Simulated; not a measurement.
# Heat carried by phonons in CsCaBr3 (Pm-3m)

How well does the lattice of CsCaBr3 conduct heat? The starting cell is a computed one from a database.

Program: an electronic-structure code. Level of theory: DFT LDA, scalar-relativistic, plane waves, PAW. Results are calculated unless marked as measured.

## (1) Starting point

The structure is cubic, space group Pm-3m (No. 221). The conventional cell has a = 5.709 Å, b = 5.709 Å, c = 5.709 Å, α = 90.00°, β = 90.00°, γ = 90.00°. Nearest to Cs lie 12 Br at 4.04 Å. Nearest to Ca lie 6 Br at 2.85 Å. Nearest to Br lie 2 Ca at 2.85 Å and 4 Cs at 4.04 Å. Farther neighbours and most contacts between anions are not listed.

## (2) A first coarse run

A cheap single point shows whether the cell is a metal or an insulator and how far it is from rest; that sets the k-mesh and the occupations of what follows.

input.yaml

```yaml
crystal:
  lattice:
    - [5.70866573, 0.0, 0.0]
    - [0.0, 5.70866573, 0.0]
    - [0.0, 0.0, 5.70866573]
  atoms:
    - { symbol: Cs, position: [0.0, 0.0, 0.0] }
    - { symbol: Ca, position: [0.5, 0.5, 0.5] }
    - { symbol: Br, position: [0.5, 0.0, 0.5] }
    - { symbol: Br, position: [0.0, 0.5, 0.5] }
    - { symbol: Br, position: [0.5, 0.5, 0.0] }
kpoints:
  mp_grid: { grid: [4, 4, 4] }
hamiltonian:
  xc: lda
scf:
  occupations: { method: gaussian, width: 0.1 }
output:
  forces: true
  stress: true
  eigenvalues: true
```

Command:

```
$ dft run input.yaml --threads 4 --pin off --max-ram 8192MiB --backend cpu --events-out ev --progress --plain --runs-dir out
```

Numbers of over 12 decimals in the logs are rounded to 6 here.

What it wrote:

```text
Engine: dft, x86_64-unknown-linux-gnu
Pseudopotentials: kind: paw
Pseudopotential: Cs, paw, valence charge 9, recommended cutoff 420 eV (normal), Cs.paw
Pseudopotential: Ca, paw, valence charge 10, recommended cutoff 420 eV (normal), Ca.paw
Pseudopotential: Br, paw, valence charge 7, recommended cutoff 420 eV (normal), Br.paw
Functional definition: SPW92
  exchange = slater_x
  correlation = pw_c
Crystal: 5 atoms, lattice volume = 186.039 Å³
Basis set: ecut = 420 eV, 3695 PW (Γ)
Bands: 25, of which v1, the nominal top of the filled ones, is band 20 counted from 1 (19 counted from 0)
Symmetry: 48 space group operations
Space group: Pm-3m (ITA 221), of the structure as read, at distance tolerance 5.7e-5 Å
k-points: 10 of 64
Non-local potential: Cs, projectors of the file, l = 0: 3, l = 1: 2, l = 2: 2, l = 3: 2
Non-local potential: Ca, projectors of the file, l = 0: 3, l = 1: 2, l = 2: 2
Non-local potential: Br, projectors of the file, l = 0: 2, l = 1: 2, l = 2: 2
PAW form: soft (Blöchl's): semilocal exchange-correlation on the pseudo side does not see the compensation charge
PAW frozen core: Cs, regenerated for the run's functional, and the local potential with it (the file was generated under x = pbe(κ = 0.804, μ = 0.219515), c = pbe(β = 0.066725))
PAW frozen core: Ca, regenerated for the run's functional, and the local potential with it (the file was generated under x = pbe(κ = 0.804, μ = 0.219515), c = pbe(β = 0.066725))
PAW frozen core: Br, regenerated for the run's functional, and the local potential with it (the file was generated under x = pbe(κ = 0.804, μ = 0.219515), c = pbe(β = 0.066725))
PAW one-centre angular grid: Cs, 194 points (default); XC on 64 Gauss nodes
PAW one-centre angular grid: Ca, 110 points (default); XC on 64 Gauss nodes
PAW one-centre angular grid: Br, 110 points (default); XC on 64 Gauss nodes
Initial density: superposition of atomic densities (neutral atoms: chi_scale 0, normalization atom), corrected by the library's trained network
Initial wavefunctions: pseudopotential atomic-orbital guess
Functional: x = slater, c = lda
SCF iter   1: F=—  HF=-15368.948735 eV  |F-HF|=—  |Δ(HF+E_count)|=         —  Δρ=3.89e-3  dr2=1.81e-2  ethr=1.77e-3  ⟨swp⟩=9.3  Hψ=1489  notcnv=0
preconditioner: auto → Resta (q_TF=auto, 2.112 Å⁻¹)  ε∞=3.1  [insulator: Δε(μ)=4.045 eV  Ē_g=10.176 eV  σ=0.100 eV  W_gap=1.00  n_scr=26 (ndim 8)  ℏωp=14.9 eV  f_vac=0.033  D(μ)=0.00/eV (n_scr^D=0)  ε∞_Penn≈3.1]
SCF iter   2: F=—  HF=-15368.946528 eV  |F-HF|=—  |Δ(HF+E_count)|=   2.21e-3  Δρ=2.19e-3  dr2=7.36e-3  ethr=4.53e-5  ⟨swp⟩=2.1  Hψ=458  notcnv=0  defer=1
SCF iter   3: F=—  HF=-15368.945379 eV  |F-HF|=—  |Δ(HF+E_count)|=   1.15e-3  Δρ=5.31e-4  dr2=6.75e-4  ethr=1.84e-5  ⟨swp⟩=2.1  Hψ=339  notcnv=0
automatic band count: iteration 3 solves 24 bands in place of 25: the levels show a gap, and the empty bands left out lie too high to hold charge; the band table lists the bands solved (type scf.n_extra_bands for more)
SCF iter   4: F=—  HF=-15368.945191 eV  |F-HF|=—  |Δ(HF+E_count)|=   1.87e-4  Δρ=1.65e-4  dr2=7.89e-5  ethr=1.69e-6  ⟨swp⟩=2.4  Hψ=392  notcnv=0
SCF iter   5: F=—  HF=-15368.945179 eV  |F-HF|=—  |Δ(HF+E_count)|=   1.22e-5  Δρ=2.52e-5  dr2=2.72e-6  ethr=1.97e-7  ⟨swp⟩=2.4  Hψ=393  notcnv=0
SCF iter   6: F=—  HF=-15368.945180 eV  |F-HF|=—  |Δ(HF+E_count)|=   8.01e-7  Δρ=9.05e-6  dr2=3.31e-7  ethr=6.80e-9  ⟨swp⟩=2.0  Hψ=384  notcnv=0
SCF iter   7: F=-15368.945180 eV  HF=-15368.945180 eV  |F-HF|=1.44e-9  |Δ(HF+E_count)|=   3.74e-8  Δρ=1.42e-6  dr2=5.71e-9  ethr=2.50e-10  ⟨swp⟩=7.1  Hψ=1205  notcnv=0
SCF 1 converged in 7 iterations: F = -15368.945180 eV  dr2 = 5.71e-9
  greatest PAW one-centre occupation: 0.996 electrons in one spin orbital (limit 2), on the Ca atom at site 1 (counted from 0), in its partial waves of l = 0
SCF converged after 7 iterations
Free energy (F): -15368.945180 eV
Harris-Foulkes:  -15368.945180 eV  (|F-HF|=1.44e-9)
Internal energy: -15368.945180 eV  (E = F + TS)
E sigma→0 (E₀):  -15368.945180 eV
Fermi energy:    4.000390 eV
--- Per-component energies (eV) ---
  E_band       = -293.394394
  E_kinetic    = 821.911843
  E_local      = -1932.779229  (includes V_loc(G=0)·N_el)
  E_nonlocal   = 314.572099
  E_hartree    = 620.594379
  E_xc         = -1093.121744
  E_vxc        = -612.956059  (∫ρ·V_xc dr)
  E_paw        = -12200.996191  (= ΣΔE_a)
  E_vpaw       = -125.331555  (= ΣTr[D̂ρ^β])
  E_aug_tail   = -0.000007  (compensation charges beyond the density's cutoff)
  E_ewald      = -1900.299587
  E_core_change = 1.173256  (= ΣΔE_core)
  E_smearing   = -0.000000  (= −TS)
  E_closure    = 0.000000  (closes the sum)
  Σ components = -15368.945180   (vs F -15368.945180, Δ=0.00e0)
--- Forces (eV/Å), atoms counted from 1 ---
  atom   1  Cs    -0.00000000     0.00000000    -0.00000000
  atom   2  Ca     0.00000000     0.00000000     0.00000000
  atom   3  Br    -0.00000000    -0.00000000    -0.00000000
  atom   4  Br    -0.00000000     0.00000000    -0.00000000
  atom   5  Br    -0.00000000    -0.00000000    -0.00000000
  max |Σ_I F_I| component: 6.34e-29 eV/Å
--- Stress (GPa, compression-positive) ---
       -2.078268      -0.000000       0.000000
        0.000000      -2.078268       0.000000
        0.000000       0.000000      -2.078268
  P = ⅓ Tr σ = -2.0783 GPa (-20.783 kbar)
--- Band table (eV; the first three rows and the last of 10) ---
  k-point 0: bands = [... 16 lower, 1.3810, 1.7079, 1.7079, 1.7079, 6.0385, 6.4750, 6.4750, 6.4750]
  k-point 1: bands = [... 16 lower, 1.2490, 1.2880, 1.6074, 1.6074, 6.5636, 6.7487, 6.9910, 6.9910]
  k-point 2: bands = [... 16 lower, 1.0892, 1.2009, 1.5319, 1.5319, 6.6657, 7.4905, 7.6358, 7.6358]
  k-point 9: bands = [... 16 lower, 0.5547, 1.9594, 1.9594, 1.9594, 7.6764, 7.6764, 7.6764, 7.8956]
```

Wall time 0.75 s (4 threads of Intel Xeon Platinum 8488C (Sapphire Rapids), shared host); peak memory 0.51 GiB.

Numbers from this step:

- pressure: -2.078 GPa
- gap on the k-mesh: 4.079 eV
- volume per atom: 37.21 Å³

The start is under -2.1 GPa at this level and looks like an insulator or semiconductor on this mesh.

## (3) Relaxation

Phonons are second derivatives about a minimum, so cell and atoms are relaxed first, inside the symmetry of the start.

input.yaml, the sections that differ from step 2:

```yaml
scf:
  occupations: { method: gaussian, width: 0.02 }
output:
  forces: true
  stress: true
  eigenvalues: true
  write_density: true
  write_potential: true
  elf: true
  volumetric_format: npy
relax:
  adjacent_minimum: "off"
  f_tol: 0.005
  max_steps: 80
  cell: { stress_tol: 0.05 }
# crystal, kpoints, hamiltonian: as in step 2
```

What it wrote:

```text
[...]
Crystal: 5 atoms, lattice volume = 186.039 Å³
Basis set: ecut = 420 eV, 3695 PW (Γ)
Bands: 25, of which v1, the nominal top of the filled ones, is band 20 counted from 1 (19 counted from 0)
Symmetry: 48 space group operations
[...]
k-points: 10 of 64
[...]
SCF iter   1: F=—  HF=-15368.948635 eV  |F-HF|=—  |Δ(HF+E_count)|=         —  Δρ=3.89e-3  dr2=1.81e-2  ethr=1.77e-3  ⟨swp⟩=10.6  Hψ=1569  notcnv=0
[...]
SCF iter   7: F=-15368.945180 eV  HF=-15368.945180 eV  |F-HF|=2.27e-9  |Δ(HF+E_count)|=   4.89e-8  Δρ=1.50e-6  dr2=8.12e-9  ethr=2.50e-10  ⟨swp⟩=15.3  Hψ=2043  notcnv=0
SCF 1 converged in 7 iterations: F = -15368.945180 eV  dr2 = 8.12e-9
[...]
relax step   1: F+E_penalty+E_count = -15368.94517990 eV  Δ(F+E_penalty+E_count) = +0.000e0 eV  max|allowed force component| = 1.609e-29 eV/Å  Δτ_max = 0.0000 Å  P = -2.078 GPa  Ω = 186.039 Å³  (7 SCF iters, dr2 threshold 1.00e-7 eV, accepted)
Crystal: 5 atoms, lattice volume = 176.181 Å³
Basis set: ecut = 420 eV, 3407 PW (Γ)
[...]
iter 1 solved again at ethr=4.47e-5 eV; its pass at ethr=3.10e-3 eV (dr2=1.79e-2 eV) is discarded
[...]
SCF iter   5: F=-15369.043624 eV  HF=-15369.043624 eV  |F-HF|=2.85e-8  |Δ(HF+E_count)|=   1.48e-6  Δρ=8.42e-6  dr2=1.39e-7  ethr=1.25e-9  ⟨swp⟩=13.4  Hψ=2191  notcnv=0
SCF 2 converged in 5 iterations: F = -15369.043624 eV  dr2 = 1.39e-7
relax step   2: F+E_penalty+E_count = -15369.04362392 eV  Δ(F+E_penalty+E_count) = -9.844e-2 eV  max|allowed force component| = 5.627e-30 eV/Å  Δτ_max = 0.0000 Å  P = -1.032 GPa  Ω = 176.181 Å³  energy of the carried Pulay correction = +9.383e-4 eV  (5 SCF iters, dr2 threshold 5.00e-7 eV, accepted)
Crystal: 5 atoms, lattice volume = 167.430 Å³
Basis set: ecut = 420 eV, 3239 PW (Γ)
[...]
SCF iter   5: F=-15369.067828 eV  HF=-15369.067828 eV  |F-HF|=2.43e-8  |Δ(HF+E_count)|=   1.17e-6  Δρ=6.46e-6  dr2=8.76e-8  ethr=1.25e-9  ⟨swp⟩=13.1  Hψ=2222  notcnv=0
SCF 3 converged in 5 iterations: F = -15369.067828 eV  dr2 = 8.76e-8
relax step   3: F+E_penalty+E_count = -15369.06782799 eV  Δ(F+E_penalty+E_count) = -2.420e-2 eV  max|allowed force component| = 1.599e-29 eV/Å  Δτ_max = 0.0000 Å  P = +0.241 GPa  Ω = 167.430 Å³  energy of the carried Pulay correction = +1.815e-3 eV  (5 SCF iters, dr2 threshold 5.00e-7 eV, accepted)
[...]
relax step   4: F+E_penalty+E_count = -15369.06877000 eV  Δ(F+E_penalty+E_count) = -9.420e-4 eV  max|allowed force component| = 3.497e-30 eV/Å  Δτ_max = 0.0000 Å  P = -0.008 GPa  Ω = 168.950 Å³  energy of the carried Pulay correction = +1.660e-3 eV  (4 SCF iters, dr2 threshold 1.46e-7 eV, accepted)
[...]
SCF iter   1: F=—  HF=-15369.067045 eV  |F-HF|=—  |Δ(HF+E_count)|=         —  Δρ=7.56e-5  dr2=1.39e-6  ethr=1.94e-6  ⟨swp⟩=3.2  Hψ=2282  notcnv=0
eigensolver tolerance schedule: the retry pair's looser diagonalisation over-reported the residual by 554.59 of it (diagonalisation noise at 0.53 of the residual, at the tolerance the schedule requests for it); recorded, not acted on — ethr = c·dr2/N_el stays at c = 1.0e-1
[...]
SCF iter   2: F=—  HF=-15369.067048 eV  |F-HF|=—  |Δ(HF+E_count)|=   3.59e-6  Δρ=3.93e-5  dr2=3.99e-7  ethr=3.48e-9  ⟨swp⟩=2.8  Hψ=440  notcnv=0
[...]
SCF iter   6: F=-15369.067048 eV  HF=-15369.067048 eV  |F-HF|=1.82e-11  |Δ(HF+E_count)|=  2.36e-11  Δρ=1.08e-7  dr2=1.86e-11  ethr=1.00e-12  ⟨swp⟩=6.7  Hψ=1251  notcnv=0
SCF 5 converged in 6 iterations: F = -15369.067048 eV  dr2 = 1.86e-11
relax step   5: F+E_penalty+E_count = -15369.06704844 eV  Δ(F+E_penalty+E_count) = +1.722e-3 eV  max|allowed force component| = 3.077e-30 eV/Å  Δτ_max = 0.0000 Å  P = -0.007 GPa  Ω = 168.950 Å³  stress off target by 7.11e-3 GPa  SCF on the basis re-selected at this cell (its energy is not comparable with the rows above)  (6 SCF iters)
basis re-selected at this cell: Δ(F+E_penalty+E_count) = +1.722e-3 eV, ΔP = +0.001 GPa vs the last step (what re-selecting the basis moved, of the pressure what is left beyond the Pulay correction that the steps carried, after the strain that the cell walked since its last selection, with what the two solves' SCF thresholds leave and, on support functions, any second-order correction that the steps lacked; it is no m [...]
SCF converged after 6 iterations
Free energy (F): -15369.067048 eV
[...]
Internal energy: -15369.067048 eV  (E = F + TS)
E sigma→0 (E₀):  -15369.067048 eV
Fermi energy:    4.965803 eV
[...]
--- Stress (GPa, compression-positive) ---
       -0.007112      -0.000000       0.000000
       -0.000000      -0.007112      -0.000000
        0.000000      -0.000000      -0.007112
  P = ⅓ Tr σ = -0.0071 GPa (-0.071 kbar)
--- Band table (eV; the first three rows and the last of 10) ---
  k-point 0: bands = [... 16 lower, 2.0989, 2.5553, 2.5553, 2.5553, 7.1441, 7.2538, 7.2538, 7.2538, ... 1 higher]
  k-point 1: bands = [... 16 lower, 1.9422, 1.9787, 2.4277, 2.4277, 7.3621, 7.8812, 7.8812, 7.9268, ... 1 higher]
  k-point 2: bands = [... 16 lower, 1.7666, 1.8677, 2.3256, 2.3256, 7.4904, 8.6876, 8.6876, 8.7809, ... 1 higher]
  k-point 9: bands = [... 16 lower, 1.2300, 2.7874, 2.7874, 2.7874, 8.5985, 8.5985, 8.5985, 8.8423, ... 1 higher]
--- Relaxed structure (4 steps of the walk, 4 accepted, 1 SCFs on fresh bases) ---
  F+E_penalty+E_count = -15369.06704844 eV   max|allowed force component| = 3.077e-30 eV/Å   (the final SCF, on the basis selected at the relaxed cell)
  cell:  # Å, volume = 168.9503 Å³
    - [5.528233, 0, 0]
    - [0, 5.528233, 0.0]
    - [0, 0.0, 5.528233]
  atoms:
    - { symbol: Cs, position: [0, 0, 0] }
    - { symbol: Ca, position: [0.5, 0.5, 0.5] }
    - { symbol: Br, position: [0.5, 0, 0.5] }
    - { symbol: Br, position: [0, 0.5, 0.5] }
    - { symbol: Br, position: [0.5, 0.5, 0] }
```

Elapsed: 3.6 s, on 4 threads; peak memory 0.54 GiB.

Step by step:

```csv
step,energy less that of the first step (eV),largest force component (eV/Å),pressure (GPa),volume (Å³)
1,0.0000,0.0000,-2.08,186.04
2,-0.0984,0.0000,-1.03,176.18
3,-0.1226,0.0000,0.24,167.43
4,-0.1236,0.0000,-0.01,168.95
5*,-0.1219,0.0000,-0.01,168.95
```

Relaxation steps marked * repeat the geometry before them on a plane-wave basis chosen anew for their cell, so energy and pressure can jump there.

The run keeps the 48 symmetry operations that it works with, so distortions that break them were not tested.

```csv
"conventional cell, symmetrised",before,after,change
a (Å),5.709,5.528,-3.2 %
b (Å),5.709,5.528,-3.2 %
c (Å),5.709,5.528,-3.2 %
volume (Å³/atom),37.21,33.79,-9.2 %
```

Final coordinates:

```cif
data_structure
_symmetry_space_group_name_H-M 'P 1'
_symmetry_Int_Tables_number 1
_cell_length_a 5.5282
_cell_length_b 5.5282
_cell_length_c 5.5282
_cell_angle_alpha 90.000
_cell_angle_beta 90.000
_cell_angle_gamma 90.000
_cell_volume 168.95
loop_
_atom_site_label
_atom_site_type_symbol
_atom_site_fract_x
_atom_site_fract_y
_atom_site_fract_z
_atom_site_occupancy
Cs1 Cs 0.00000 0.00000 0.00000 1
Ca2 Ca 0.50000 0.50000 0.50000 1
Br3 Br 0.50000 0.00000 0.50000 1
Br4 Br 0.00000 0.50000 0.50000 1
Br5 Br 0.50000 0.50000 0.00000 1
```

Numbers from this step:

| Property | Result |
| --- | --- |
| pressure | -0.007112 GPa |
| gap on the k-mesh | 4.357 eV |
| volume per atom | 33.79 Å³ |

Electrostatic potential energy in the ac plane at fractional y = 0.500, with atoms of Ca and Br within 0.2 Å of it. With pseudopotentials it is smooth inside the atoms' cores, unlike the true potential.

Ten even steps from '_' (-71 eV) to '@' (9 eV), each cell a mean:
```
@@@@@@@@@@##..____==%%@@@@@@@@
@@@@@@@@@@@@**==++##@@@@@@@@@@
@@@@@@@@@@@@@@%%@@@@@@@@@@@@@@
@@@@@@@@@@@@@@@@@@@@@@@@@@@@@@
##%%@@@@@@@@%%####%%@@@@@@@@##
..--%%@@@@##++----**%%@@@@**::
____**@@%%**::__..==%%@@%%--__
__..##@@@@##--..::++%%@@%%==__
==**%%@@@@%%**++**##@@@@@@%%++
@@@@@@@@@@@@%%%%%%@@@@@@@@@@@@
@@@@@@@@@@@@@@@@@@@@@@@@@@@@@@
@@@@@@@@@@@@%%####@@@@@@@@@@@@
@@@@@@@@@@%%--..::**@@@@@@@@@@
@@@@@@@@@@**..____--%%@@@@@@@@
```
Columns run along a (5.5 Å; values clipped at the 3rd and 97th percentile), rows up along c (5.5 Å). Atoms in or near the plane, at fractional coordinates: Ca at (0.50, 0.50), Br at (0.00, 0.50), Br at (0.50, 0.00).

Valence density in the ac plane at fractional y = 0.500, with atoms of Ca and Br within 0.2 Å of it. It is the smooth field of the valence electrons, not physical close to the nuclei.

Ten steps, logarithmic in the rise over the least value, from '0' (0.0 e/Å³) to '9' (6.5 e/Å³), each cell a mean:
```
000135655642100
000124566532000
110112444321011
322111233211123
553212455311345
665324788632456
355436899743564
565435899743465
654323576422356
432111233211234
211112333211112
000123555431000
000135666542000
000135634642100
```
Columns run along a (5.5 Å), rows up along c (5.5 Å). Atoms in or near the plane, at fractional coordinates: Ca at (0.50, 0.50), Br at (0.00, 0.50), Br at (0.50, 0.00).

ELF in the ac plane at fractional y = 0.500, with atoms of Ca and Br within 0.2 Å of it. It is the smooth field of the valence electrons, not physical close to the nuclei.

Ten even steps from '_' (0.01) to '@' (0.87), each cell a mean:
```
____..++%%@@**__::%%@@##--____
______::##@@@@%%@@@@%%++..____
==::..__--**%%@@%%%%++..__..--
%%##++..__....::::..____--**%%
@@@@%%++____--++++::__::##@@@@
==%%@@**..==@@@@@@##::--%%@@**
__==@@##::**@@%%@@@@----@@%%__
..++@@##..**@@@@@@%%----@@%%::
%%@@@@**..::##@@%%++..--%%@@@@
@@@@##--____..::..____..++%%@@
##++::__..--++++++==::__..==**
::..__..++%%@@@@@@@@##--____..
______==%%@@%%==**@@@@**::____
____..++@@@@==____%%@@%%--____
```
Columns run along a (5.5 Å), rows up along c (5.5 Å). Atoms in or near the plane, at fractional coordinates: Ca at (0.50, 0.50), Br at (0.00, 0.50), Br at (0.50, 0.00).

The relaxation ends with a pressure of -0.01 GPa.

## (4) Other settings for the ground state

One run with other settings shows how much the ground state depends on them.

This step: DFT LDA, scalar-relativistic, plane waves, PAW; settings changed.

input.yaml

```yaml
crystal:
  lattice:
    - [5.5282328322, 0.0, 0.0]
    - [0.0, 5.5282328322, 0.0]
    - [0.0, 0.0, 5.5282328322]
  atoms:
    - { symbol: Cs, position: [0.0, 0.0, 0.0] }
    - { symbol: Ca, position: [0.5, 0.5, 0.5] }
    - { symbol: Br, position: [0.5, 0.0, 0.5] }
    - { symbol: Br, position: [0.0, 0.5, 0.5] }
    - { symbol: Br, position: [0.5, 0.5, 0.0] }
  symmetry: { detect: false }
kpoints:
  mp_grid: { grid: [4, 4, 4] }
hamiltonian:
  xc: lda
  dispersion: d3bjatm
scf:
  occupations: { method: gaussian, width: 0.02 }
output:
  forces: true
  eigenvalues: true
  stress: true
```

What it wrote:

```text
Warning: the engine holds no damping parameters fitted to this dispersion correction and functional, so the run takes those fitted to pbe (hamiltonian.dispersion, under Limitations)
[...]
Crystal: 5 atoms, lattice volume = 168.950 Å³
Basis set: ecut = 420 eV, 3287 PW (Γ)
Bands: 25, of which v1, the nominal top of the filled ones, is band 20 counted from 1 (19 counted from 0)
Symmetry: 1 space group operations
k-points: 36 of 64 (time reversal used)
[...]
SCF iter   1: F=—  HF=-15370.245869 eV  |F-HF|=—  |Δ(HF+E_count)|=         —  Δρ=4.08e-3  dr2=1.67e-2  ethr=1.77e-3  ⟨swp⟩=10.8  Hψ=5595  notcnv=0
[...]
SCF iter   7: F=-15370.242958 eV  HF=-15370.242958 eV  |F-HF|=4.54e-9  |Δ(HF+E_count)|=   1.71e-7  Δρ=1.61e-6  dr2=1.15e-8  ethr=2.50e-10  ⟨swp⟩=5.1  Hψ=4595  notcnv=0
SCF 1 converged in 7 iterations: F = -15370.242958 eV  dr2 = 1.15e-8
[...]
SCF converged after 7 iterations
Free energy (F): -15370.242958 eV
[...]
Internal energy: -15370.242958 eV  (E = F + TS)
E sigma→0 (E₀):  -15370.242958 eV
Fermi energy:    4.965796 eV
[...]
--- Stress (GPa, compression-positive) ---
       -1.035468      -0.000000      -0.000000
       -0.000000      -1.035468      -0.000000
       -0.000000      -0.000000      -1.035468
  P = ⅓ Tr σ = -1.0355 GPa (-10.355 kbar)
--- Band table (eV; the first three rows and the last of 36) ---
  k-point 0: bands = [... 16 lower, 2.0989, 2.5553, 2.5553, 2.5553, 7.1441, 7.2539, 7.2539, 7.2539]
  k-point 1: bands = [... 16 lower, 1.9422, 1.9787, 2.4277, 2.4277, 7.3621, 7.8812, 7.8812, 7.9268]
  k-point 2: bands = [... 16 lower, 1.7666, 1.8677, 2.3256, 2.3256, 7.4904, 8.6877, 8.6877, 8.7809]
  k-point 35: bands = [... 16 lower, 1.2300, 2.7874, 2.7874, 2.7874, 8.5985, 8.5985, 8.5985, 8.8422]
```

It took 3.3 s on 4 threads; peak memory 0.52 GiB; 11 s of CPU time.

This step gave:

| Property | Result |
| --- | --- |
| pressure | -1.035 GPa |

At this level the gap is 4.36 eV on the k-mesh of the self-consistent run, which can miss the band edges.

(Part 1 of 3 ends here.)

[Logs are printed without paths, hosts, clocks, repeated set-up lines and the standing remarks that a program may print on its own settings, such as how far it seeks lower states.]

[Hosts, paths, dates, database ids (printed as entryN), source tags and the programs' standing remarks are cut or masked in the printed files.]

[A step with changed settings may run another functional than the one named; its input shows which.]

[Pressures of single members of a volume series are the stress at the run's cutoff; with an incomplete basis they can lie off −dE/dV of the same runs, and they are not shown converged.]
